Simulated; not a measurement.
**The substitutional impurity Br_O in ZnP2O6 (C2/c) at charge +1**

How does the lattice of ZnP2O6 (C2/c) respond to Br_O at charge +1, and which states lie at the filling edge? The model is a cell of 72 host atoms with 1 O taken out and 1 Br put in.

Program: an electronic-structure code. Level of theory: plane-wave PAW DFT, PBEsol; relaxation and single points of a defect supercell at fixed charge in a uniform background. Results are calculated unless marked as measured.

## 1. The structure

The cell holds 72 atoms: 8 Zn, 16 P, 47 O and 1 Br. Its edges and angles: a = 10.196 Å, b = 9.464 Å, c = 13.214 Å, α = 50.2°, β = 61.9°, γ = 84.4°. It derives from ZnP2O6 (space group C2/c). Nearest the centre at fractional (0.479, 0.676, 0.447): Br45 at 0.00 Å, P13 at 1.51 Å, Zn6 at 2.04 Å, Zn3 at 2.22 Å, O51 at 2.54 Å, O62 at 2.55 Å, O29 at 2.59 Å, O68 at 2.75 Å. The cell carries charge +1.

Screening for the image-charge correction: ε∞ = (2.92, 3.00, 2.95), ε0 = principal values (6.01, 7.97, 7.97), from a response run on this crystal (DFPT, PBEsol) at that run's own cell.

The cell's shortest repeat is 9.5 Å.

## 2. Geometry, PBEsol

Each atom starts 0.05 Å or so off its site in a random direction. Forces are taken at one point at (¼, ¼, ¼). The cell holds 1 electron fewer than the neutral one, with a uniform background that keeps it neutral on the whole.

The input, qp1.relax/input.yaml:

```yaml
crystal:
  lattice:
    - [-1.57311879, 8.88955154, 4.73855647]
    - [8.20324943, 0.0, 4.7203215]
    - [9.77636822, 8.88955154, -0.01823498]
  atoms:
    - { symbol: Zn, position: [0.18413438, 0.06586562, 0.43413438] }
    - { symbol: Zn, position: [0.18413438, 0.06586562, 0.93413438] }
    - { symbol: Zn, position: [0.68413438, 0.56586562, 0.43413438] }
    - { symbol: Zn, position: [0.68413438, 0.56586562, 0.93413438] }
    - { symbol: Zn, position: [0.31586562, 0.43413438, 0.06586562] }
    - { symbol: Zn, position: [0.31586562, 0.43413438, 0.56586562] }
    - { symbol: Zn, position: [0.81586562, 0.93413438, 0.06586562] }
    - { symbol: Zn, position: [0.81586562, 0.93413438, 0.56586562] }
    - { symbol: P, position: [0.21996012, 0.02428816, 0.1899619] }
    - { symbol: P, position: [0.21996012, 0.02428816, 0.6899619] }
    - { symbol: P, position: [0.71996012, 0.52428816, 0.1899619] }
    - { symbol: P, position: [0.71996012, 0.52428816, 0.6899619] }
    - { symbol: P, position: [0.4399619, 0.81578982, 0.46996012] }
    - { symbol: P, position: [0.4399619, 0.81578982, 0.96996012] }
    - { symbol: P, position: [0.9399619, 0.31578982, 0.46996012] }
    - { symbol: P, position: [0.9399619, 0.31578982, 0.96996012] }
    - { symbol: P, position: [0.28003988, 0.47571184, 0.3100381] }
    - { symbol: P, position: [0.28003988, 0.47571184, 0.8100381] }
    - { symbol: P, position: [0.78003988, 0.97571184, 0.3100381] }
    - { symbol: P, position: [0.78003988, 0.97571184, 0.8100381] }
    - { symbol: P, position: [0.0600381, 0.68421018, 0.03003988] }
    - { symbol: P, position: [0.0600381, 0.68421018, 0.53003988] }
    - { symbol: P, position: [0.5600381, 0.18421018, 0.03003988] }
    - { symbol: P, position: [0.5600381, 0.18421018, 0.53003988] }
    - { symbol: O, position: [0.14922367, 0.0433204, 0.10707653] }
    - { symbol: O, position: [0.14922367, 0.0433204, 0.60707653] }
    - { symbol: O, position: [0.64922367, 0.5433204, 0.10707653] }
    - { symbol: O, position: [0.64922367, 0.5433204, 0.60707653] }
    - { symbol: O, position: [0.35707653, 0.95037941, 0.39922367] }
    - { symbol: O, position: [0.35707653, 0.95037941, 0.89922367] }
    - { symbol: O, position: [0.85707653, 0.45037941, 0.39922367] }
    - { symbol: O, position: [0.85707653, 0.45037941, 0.89922367] }
    - { symbol: O, position: [0.35077633, 0.4566796, 0.39292347] }
    - { symbol: O, position: [0.35077633, 0.4566796, 0.89292347] }
    - { symbol: O, position: [0.85077633, 0.9566796, 0.39292347] }
    - { symbol: O, position: [0.85077633, 0.9566796, 0.89292347] }
    - { symbol: O, position: [0.14292347, 0.54962059, 0.10077633] }
    - { symbol: O, position: [0.14292347, 0.54962059, 0.60077633] }
    - { symbol: O, position: [0.64292347, 0.04962059, 0.10077633] }
    - { symbol: O, position: [0.64292347, 0.04962059, 0.60077633] }
    - { symbol: O, position: [0.19737734, 0.14712822, 0.22947684] }
    - { symbol: O, position: [0.19737734, 0.14712822, 0.72947684] }
    - { symbol: O, position: [0.69737734, 0.64712822, 0.22947684] }
    - { symbol: O, position: [0.69737734, 0.64712822, 0.72947684] }
    - { symbol: O, position: [0.47947684, 0.6760176, 0.44737734] }
    - { symbol: O, position: [0.47947684, 0.6760176, 0.94737734] }
    - { symbol: O, position: [0.97947684, 0.1760176, 0.44737734] }
    - { symbol: O, position: [0.97947684, 0.1760176, 0.94737734] }
    - { symbol: O, position: [0.09663666, 0.44198595, 0.40989306] }
    - { symbol: O, position: [0.09663666, 0.44198595, 0.90989306] }
    - { symbol: O, position: [0.59663666, 0.94198595, 0.40989306] }
    - { symbol: O, position: [0.59663666, 0.94198595, 0.90989306] }
    - { symbol: O, position: [0.15989306, 0.80148433, 0.34663666] }
    - { symbol: O, position: [0.15989306, 0.80148433, 0.84663666] }
    - { symbol: O, position: [0.65989306, 0.30148433, 0.34663666] }
    - { symbol: O, position: [0.65989306, 0.30148433, 0.84663666] }
    - { symbol: O, position: [0.40336334, 0.05801405, 0.09010694] }
    - { symbol: O, position: [0.40336334, 0.05801405, 0.59010694] }
    - { symbol: O, position: [0.90336334, 0.55801405, 0.09010694] }
    - { symbol: O, position: [0.90336334, 0.55801405, 0.59010694] }
    - { symbol: O, position: [0.34010694, 0.69851567, 0.15336334] }
    - { symbol: O, position: [0.34010694, 0.69851567, 0.65336334] }
    - { symbol: O, position: [0.84010694, 0.19851567, 0.15336334] }
    - { symbol: O, position: [0.84010694, 0.19851567, 0.65336334] }
    - { symbol: O, position: [0.02052316, 0.8239824, 0.05262266] }
    - { symbol: O, position: [0.02052316, 0.8239824, 0.55262266] }
    - { symbol: O, position: [0.52052316, 0.3239824, 0.05262266] }
    - { symbol: O, position: [0.52052316, 0.3239824, 0.55262266] }
    - { symbol: O, position: [0.30262266, 0.35287178, 0.27052316] }
    - { symbol: O, position: [0.30262266, 0.35287178, 0.77052316] }
    - { symbol: O, position: [0.80262266, 0.85287178, 0.27052316] }
    - { symbol: O, position: [0.80262266, 0.85287178, 0.77052316] }
  supercell: [1, 1, 1]
  defects: [{ substitution: { at: 44, symbol: Br } }]
total_charge: 1
basis:
  ecutwfc: 420
  xc_grid: 2
hamiltonian:
  xc: pbesol
kpoints:
  mp_grid: { grid: [1, 1, 1], shift: [0.25, 0.25, 0.25] }
scf:
  occupations: { method: fixed }
  max_iter: 60
output:
  forces: true
  charged_corrections:
    epsilon: [2.92, 3.0, 2.95]
    static_epsilon: [[6.07, 0.0, -0.33], [0.0, 7.97, 0.0], [-0.33, 0.0, 7.91]]
relax:
  f_tol: 0.02
  max_steps: 80
  random_displacement: { amplitude: 0.05, seed: 3718 }
checkpoint:
  write: "../qp1.relax.run"
  compress: false
  write_wavefunctions: true
  write_every: 100000
```

Run with:

```console
dft run input.yaml --threads 4 --pin off --max-ram 7536MiB --backend cpu --events-out ev --progress --plain --runs-dir out
```

Numbers of over 12 decimals in the logs are rounded to 6 here.

The log of the run:

```text
[... repeated set-up lines and file paths are left out, and long positions are rounded to six places ...]
Engine: dft, aarch64-unknown-linux-gnu
Pseudopotentials: kind: paw
Pseudopotential: Zn, paw, valence charge 12, recommended cutoff 420 eV (normal), Zn.paw
Pseudopotential: P, paw, valence charge 5, recommended cutoff 420 eV (normal), P.paw
Pseudopotential: O, paw, valence charge 6, recommended cutoff 420 eV (normal), O.paw
Pseudopotential: Br, paw, valence charge 7, recommended cutoff 420 eV (normal), Br.paw
Functional definition: PBEsol
  exchange = pbesol_x
  correlation = pbesol_c
Crystal: 72 atoms, lattice volume = 823.122 Å³
Basis set: ecut = 420 eV, 16069 PW (Γ), exchange–correlation on 144×128×180 points (8 copies of the dense FFT grid, shifted against one another)
Bands: 304, of which v1, the nominal top of the filled ones, is band 232 counted from 1 (231 counted from 0)
Symmetry: 1 space group operations
k-points: 1
Non-local potential: Zn, projectors of the file, l = 0: 2, l = 1: 2, l = 2: 3, l = 3: 1
Non-local potential: P, projectors of the file, l = 0: 2, l = 1: 2, l = 2: 2
Non-local potential: O, projectors of the file, l = 0: 2, l = 1: 2, l = 2: 1
Non-local potential: Br, projectors of the file, l = 0: 2, l = 1: 2, l = 2: 2
PAW form: soft (Blöchl's): semilocal exchange-correlation on the pseudo side does not see the compensation charge
PAW frozen core: Zn, regenerated for the run's functional, and the local potential with it (the file was generated under x = pbe(κ = 0.804, μ = 0.219515), c = pbe(β = 0.066725))
PAW frozen core: P, regenerated for the run's functional, and the local potential with it (the file was generated under x = pbe(κ = 0.804, μ = 0.219515), c = pbe(β = 0.066725))
PAW frozen core: O, regenerated for the run's functional, and the local potential with it (the file was generated under x = pbe(κ = 0.804, μ = 0.219515), c = pbe(β = 0.066725))
PAW frozen core: Br, regenerated for the run's functional, and the local potential with it (the file was generated under x = pbe(κ = 0.804, μ = 0.219515), c = pbe(β = 0.066725))
PAW one-centre angular grid: Zn, 590 points (default); XC on 64 Gauss nodes
PAW one-centre angular grid: P, 110 points (default); XC on 64 Gauss nodes
PAW one-centre angular grid: O, 110 points (default); XC on 64 Gauss nodes
PAW one-centre angular grid: Br, 110 points (default); XC on 64 Gauss nodes
Initial density: superposition of atomic densities (neutral atoms scaled as one to the charged cell's electrons: chi_scale 0, normalization atom), corrected by the library's trained network
Initial wavefunctions: pseudopotential atomic-orbital guess
Functional: x = pbesol(κ = 0.804, μ = 0.123457), c = pbesol(β = 0.046)
SCF iter   1: F=—  HF=-67198.497712 eV  |F-HF|=—  |Δ(HF+E_count)|=         —  Δρ=1.06e-2  dr2=7.87e-1  ethr=1.77e-3  ⟨swp⟩=8.0  Hψ=1262  notcnv=0  defer=70
preconditioner: auto → Resta (q_TF=auto, 2.480 Å⁻¹)  ε∞=4.0  [insulator: Δε(μ)=4.203 eV  Ē_g=16.023 eV  n_scr=200 (ndim 8)  ℏωp=27.9 eV  f_vac=0.102  ε∞_Penn≈4.0]
SCF iter   2: F=—  HF=-67198.299362 eV  |F-HF|=—  |Δ(HF+E_count)|=   1.98e-1  Δρ=2.59e-3  dr2=6.95e-2  ethr=1.70e-4  ⟨swp⟩=4.0  Hψ=593  notcnv=0  defer=70
SCF iter   3: F=—  HF=-67198.287720 eV  |F-HF|=—  |Δ(HF+E_count)|=   1.16e-2  Δρ=1.41e-3  dr2=2.61e-2  ethr=1.50e-5  ⟨swp⟩=5.0  Hψ=485  notcnv=0  defer=70
SCF iter   4: F=—  HF=-67198.284284 eV  |F-HF|=—  |Δ(HF+E_count)|=   3.44e-3  Δρ=8.46e-4  dr2=4.88e-3  ethr=5.61e-6  ⟨swp⟩=4.0  Hψ=560  notcnv=0  defer=70
SCF iter   5: F=—  HF=-67198.282777 eV  |F-HF|=—  |Δ(HF+E_count)|=   1.51e-3  Δρ=2.41e-4  dr2=7.09e-4  ethr=1.05e-6  ⟨swp⟩=3.0  Hψ=531  notcnv=0  defer=70
SCF iter   6: F=—  HF=-67198.282562 eV  |F-HF|=—  |Δ(HF+E_count)|=   2.15e-4  Δρ=1.38e-4  dr2=1.79e-4  ethr=1.53e-7  ⟨swp⟩=3.0  Hψ=614  notcnv=0  defer=70
SCF iter   7: F=—  HF=-67198.282555 eV  |F-HF|=—  |Δ(HF+E_count)|=   6.95e-6  Δρ=5.67e-5  dr2=3.08e-5  ethr=3.87e-8  ⟨swp⟩=3.0  Hψ=445  notcnv=0  defer=70
SCF iter   8: F=—  HF=-67198.282564 eV  |F-HF|=—  |Δ(HF+E_count)|=   8.57e-6  Δρ=3.98e-5  dr2=1.06e-5  ethr=2.16e-9  ⟨swp⟩=6.0  Hψ=1291  notcnv=0
SCF iter   9: F=-67198.282562 eV  HF=-67198.282563 eV  |F-HF|=3.85e-7  |Δ(HF+E_count)|=   8.73e-7  Δρ=1.44e-5  dr2=1.36e-6  ethr=2.16e-9  ⟨swp⟩=5.0  Hψ=1052  notcnv=0
SCF 1 converged in 9 iterations: F = -67198.282562 eV  dr2 = 1.36e-6
  greatest PAW one-centre occupation: 0.993 electrons in one spin orbital (limit 2), on the Zn atom at site 5 (counted from 0), in its partial waves of l = 2
relax step   1: F+E_penalty+E_count = -67198.28256249 eV  Δ(F+E_penalty+E_count) = +0.000e0 eV  max|allowed force component| = 6.323e1 eV/Å  Δτ_max = 0.0000 Å  (9 SCF iters, dr2 threshold 1.00e-5 eV, accepted)
[... the SCF cycles and remarks between the steps are left out from here to the last step ...]
relax step   2: F+E_penalty+E_count = -67211.27459577 eV  Δ(F+E_penalty+E_count) = -1.299e1 eV  max|allowed force component| = 1.334e1 eV/Å  Δτ_max = 0.1919 Å  (7 SCF iters, dr2 threshold 1.00e-4 eV, accepted)
relax step   3: F+E_penalty+E_count = -67215.07254380 eV  Δ(F+E_penalty+E_count) = -3.798e0 eV  max|allowed force component| = 3.750e0 eV/Å  Δτ_max = 0.1948 Å  (7 SCF iters, dr2 threshold 1.00e-4 eV, accepted)
relax step   4: F+E_penalty+E_count = -67216.15304830 eV  Δ(F+E_penalty+E_count) = -1.081e0 eV  max|allowed force component| = 8.811e-1 eV/Å  Δτ_max = 0.1949 Å  (6 SCF iters, dr2 threshold 1.00e-4 eV, accepted)
relax step   5: F+E_penalty+E_count = -67216.47895617 eV  Δ(F+E_penalty+E_count) = -3.259e-1 eV  max|allowed force component| = 5.370e-1 eV/Å  Δτ_max = 0.2000 Å  (7 SCF iters, dr2 threshold 4.85e-5 eV, accepted)
relax step   6: F+E_penalty+E_count = -67216.63929229 eV  Δ(F+E_penalty+E_count) = -1.603e-1 eV  max|allowed force component| = 6.108e-1 eV/Å  Δτ_max = 0.1994 Å  (7 SCF iters, dr2 threshold 1.80e-5 eV, accepted)
relax step   7: F+E_penalty+E_count = -67216.67218310 eV  Δ(F+E_penalty+E_count) = -3.289e-2 eV  max|allowed force component| = 6.380e-1 eV/Å  Δτ_max = 0.2000 Å  (7 SCF iters, dr2 threshold 1.00e-4 eV, accepted)
relax step   8: F+E_penalty+E_count = -67216.61954010 eV  Δ(F+E_penalty+E_count) = +5.264e-2 eV  max|allowed force component| = 3.824e-1 eV/Å  Δτ_max = 0.2000 Å  (7 SCF iters, dr2 threshold 1.00e-4 eV, rejected (line search))
relax step   9: F+E_penalty+E_count = -67216.73094338 eV  Δ(F+E_penalty+E_count) = -5.876e-2 eV  max|allowed force component| = 1.379e-1 eV/Å  Δτ_max = 0.0973 Å  (10 SCF iters, accepted)
relax step  10: F+E_penalty+E_count = -67216.73875802 eV  Δ(F+E_penalty+E_count) = -7.815e-3 eV  max|allowed force component| = 6.348e-2 eV/Å  Δτ_max = 0.0386 Å  (7 SCF iters, dr2 threshold 1.19e-6 eV, accepted)
relax step  11: F+E_penalty+E_count = -67216.73961291 eV  Δ(F+E_penalty+E_count) = -8.549e-4 eV  max|allowed force component| = 2.694e-2 eV/Å  Δτ_max = 0.0148 Å  (7 SCF iters, accepted)
SCF iter   1: F=—  HF=-67216.740060 eV  |F-HF|=—  |Δ(HF+E_count)|=         —  Δρ=4.84e-4  dr2=8.10e-4  ethr=1.31e-6  ⟨swp⟩=5.0  Hψ=662  notcnv=0  defer=70
SCF iter   2: F=—  HF=-67216.739834 eV  |F-HF|=—  |Δ(HF+E_count)|=   2.27e-4  Δρ=2.41e-4  dr2=2.00e-4  ethr=1.75e-7  ⟨swp⟩=2.0  Hψ=390  notcnv=0  defer=70
SCF iter   3: F=—  HF=-67216.739779 eV  |F-HF|=—  |Δ(HF+E_count)|=   5.44e-5  Δρ=5.16e-5  dr2=1.46e-5  ethr=4.30e-8  ⟨swp⟩=2.0  Hψ=416  notcnv=0  defer=70
SCF iter   4: F=—  HF=-67216.739781 eV  |F-HF|=—  |Δ(HF+E_count)|=   1.41e-6  Δρ=1.81e-5  dr2=2.15e-6  ethr=3.14e-9  ⟨swp⟩=3.0  Hψ=534  notcnv=0  defer=70
SCF iter   5: F=—  HF=-67216.739781 eV  |F-HF|=—  |Δ(HF+E_count)|=   1.08e-7  Δρ=6.04e-6  dr2=2.82e-7  ethr=4.63e-10  ⟨swp⟩=2.0  Hψ=426  notcnv=0  defer=70
SCF iter   6: F=-67216.739780 eV  HF=-67216.739781 eV  |F-HF|=3.71e-8  |Δ(HF+E_count)|=   6.34e-9  Δρ=2.72e-6  dr2=5.41e-8  ethr=2.16e-11  ⟨swp⟩=5.0  Hψ=1023  notcnv=0
SCF 12 converged in 6 iterations: F = -67216.739780 eV  dr2 = 5.41e-8
relax step  12: F+E_penalty+E_count = -67216.73978049 eV  Δ(F+E_penalty+E_count) = -1.676e-4 eV  max|allowed force component| = 1.572e-2 eV/Å  Δτ_max = 0.0048 Å  (6 SCF iters, accepted)
NSCF: frozen V_eff on 1 k-points
the band table was solved once a step of the walk had ended and its energy, with any forces and stress, was formed, with the checks that follow a solve (1481 applications of the Hamiltonian). They found nothing against the state; [...]
SCF converged after 6 iterations
Free energy (F): -67216.739780 eV
Harris-Foulkes:  -67216.739781 eV  (|F-HF|=3.71e-8)
Internal energy: -67216.739780 eV  (E = F + TS)
E sigma→0 (E₀):  -67216.739780 eV
Fermi energy:    4.648761 eV
--- Per-component energies (eV) ---
  E_band       = -1037.130267
  E_kinetic    = 10746.732448
  E_local      = -37689.630856  (includes V_loc(G=0)·N_el)
  E_nonlocal   = 7827.754363
  E_hartree    = 14547.956161
  E_xc         = -5756.254312
  E_vxc        = -5901.823027  (∫ρ·V_xc dr)
  E_paw        = -32642.890898  (= ΣΔE_a)
  E_vpaw       = -5116.189615  (= ΣTr[D̂ρ^β])
  E_aug_tail   = 0.114465  (compensation charges beyond the density's cutoff)
  E_ewald      = -24259.388329
  E_core_change = 8.867178  (= ΣΔE_core)
  E_smearing   = -0.000000  (= −TS)
  E_closure    = -0.000000  (closes the sum)
  E_deformation_potential = 13.016354  (in the stress; not in F)
  Σ components = -67216.739780   (vs F -67216.739780, Δ=0.00e0)
--- Forces (eV/Å), atoms counted from 1 ---
  atom   1  Zn     0.00391083    -0.00092442     0.00206596
  atom   2  Zn    -0.00548069    -0.00079477     0.00283625
  atom   3  Zn    -0.00588818    -0.00313026    -0.00486650
  [... 2 atoms left out ...]
  atom   6  Zn    -0.00780667     0.00292985    -0.00514796
  [... 6 atoms left out ...]
  atom  13  P     -0.01571503    -0.00328807    -0.00433054
  [... 15 atoms left out ...]
  atom  29  O      0.00301797     0.00208251     0.00278610
  [... 15 atoms left out ...]
  atom  45  Br     0.00027471     0.00392099     0.00115525
  [... 5 atoms left out ...]
  atom  51  O      0.00611522     0.00408725     0.00133538
  [... 10 atoms left out ...]
  atom  62  O      0.00484267    -0.00080461    -0.00028687
  [... 5 atoms left out ...]
  atom  68  O      0.00103320    -0.00010418     0.00449087
  [... 1 atom left out ...]
  atom  70  O      0.00016595    -0.00218714     0.00387150
  atom  71  O      0.00041515     0.00039532     0.00411726
  [... 1 atom left out ...]
  max |Σ_I F_I| component: 4.34e-5 eV/Å
--- Charged-cell corrections in eV (Makov–Payne, q = +1.000 e, ε = [[6.070, 0.000, -0.330], [0.000, 7.970, 0.000], [-0.330, 0.000, 7.910]]) ---
  F (periodic)     = -67216.739780  (uncorrected; the corrections below are reported, never added to it)
  E_corr1          = +0.301573  (monopole, q²α_M/2ε̄L, of the cell on which ε is isotropic)
  F Makov-Payne    = -67216.438207  (F + E_corr1; no measured alignment; for a localised charge, not one spread in a band: unchecked)
  no potential alignment in this run, which stands beside a crystal: run the host's input off dft write-host-input, and read the two finished runs by dft place-levels (neither reads a slab, a wire or a sheet, whose cell leaves a vacuum)
--- Band table (eV) ---
  k-point 0: bands = ["-17.2130", "-17.0076", "-16.9335", "-16.8472", [... 296 left out ...] "15.5366", "15.6225", "15.7188", "15.7798"]
--- Relaxed structure (12 steps of the walk, 11 accepted, 0 SCFs on fresh bases) ---
  F+E_penalty+E_count = -67216.73978049 eV   max|allowed force component| = 1.572e-2 eV/Å
  atoms:
    - { symbol: Zn, position: [0.168971, 0.071330, 0.438908] }
    - { symbol: Zn, position: [0.186825, 0.056129, 0.941555] }
    - { symbol: Zn, position: [0.696400, 0.557548, 0.432985] }
    [... 2 atoms left out ...]
    - { symbol: Zn, position: [0.273768, 0.401288, 0.595839] }
    [... 6 atoms left out ...]
    - { symbol: P, position: [0.439681, 0.858436, 0.471131] }
    [... 15 atoms left out ...]
    - { symbol: O, position: [0.369141, 1.010812, 0.401729] }
    [... 15 atoms left out ...]
    - { symbol: Br, position: [0.470434, 0.723528, 0.381571] }
    [... 5 atoms left out ...]
    - { symbol: O, position: [0.605809, 0.941817, 0.419749] }
    [... 10 atoms left out ...]
    - { symbol: O, position: [0.338737, 0.701941, 0.653238] }
    [... 5 atoms left out ...]
    - { symbol: O, position: [0.520434, 0.325161, 0.553159] }
    [... 1 atom left out ...]
    - { symbol: O, position: [0.302507, 0.358106, 0.764928] }
    - { symbol: O, position: [0.801721, 0.853600, 0.271241] }
    [... 1 atom left out ...]
```

Elapsed: 2.8 min, on 4 threads of Arm Neoverse V1, shared host; peak memory 1.8 GiB.

Relaxation path:

```csv
step,energy less that of the first step (eV),largest force component (eV/Å)
1,0.0000,63.2348
2,-12.9920,13.3397
3,-16.7900,3.7501
4,-17.8705,0.8811
5,-18.1964,0.5370
6,-18.3567,0.6108
7,-18.3896,0.6380
8,-18.3370,0.3824
9,-18.4484,0.1379
10,-18.4562,0.0635
11,-18.4571,0.0269
12,-18.4572,0.0157
```

Relaxation step 8 was tried and not accepted.

The atoms that moved most (Å, from the sites as typed, ahead of the random displacement, the mean shift of all atoms taken out):

```csv
atom,dx,dy,dz,length
Br45,-0.241,-0.663,0.175,0.727
O29,0.500,0.132,0.335,0.616
P13,0.360,0.010,0.193,0.408
Zn6,0.088,-0.106,-0.362,0.388
O39,-0.126,-0.069,0.199,0.245
O38,0.053,-0.088,-0.184,0.211
O51,0.079,0.171,0.035,0.192
O56,-0.027,-0.187,-0.007,0.189
```

The largest force component ends at 0.0157 eV/Å, within the tolerance of 0.02 eV/Å. The energy fell by 18.46 eV, counted from the randomly displaced start.

Neighbours of Br45 at the end:

```csv
atom,distance (Å)
P13,2.153
Zn6,2.473
O43,2.722
Zn3,2.763
O39,2.807
O33,2.824
O29,2.941
O71,2.987
O51,2.997
```

(Continued in part 2 of 2.)

[Logs are printed without paths, hosts, clocks, repeated set-up lines and the standing remarks that a program may print on its own settings, such as how far it seeks lower states.]

[Hosts, paths, dates, database ids (printed as entryN), source tags and the programs' standing remarks are cut or masked in the printed files.]

[A defect's name tells the site on which it was built; relaxed atoms can leave that site.]

[For some hosts the program warned that the k-mesh of the response run may be too coarse for force constants and the static dielectric constant; such warnings are not shown here.]
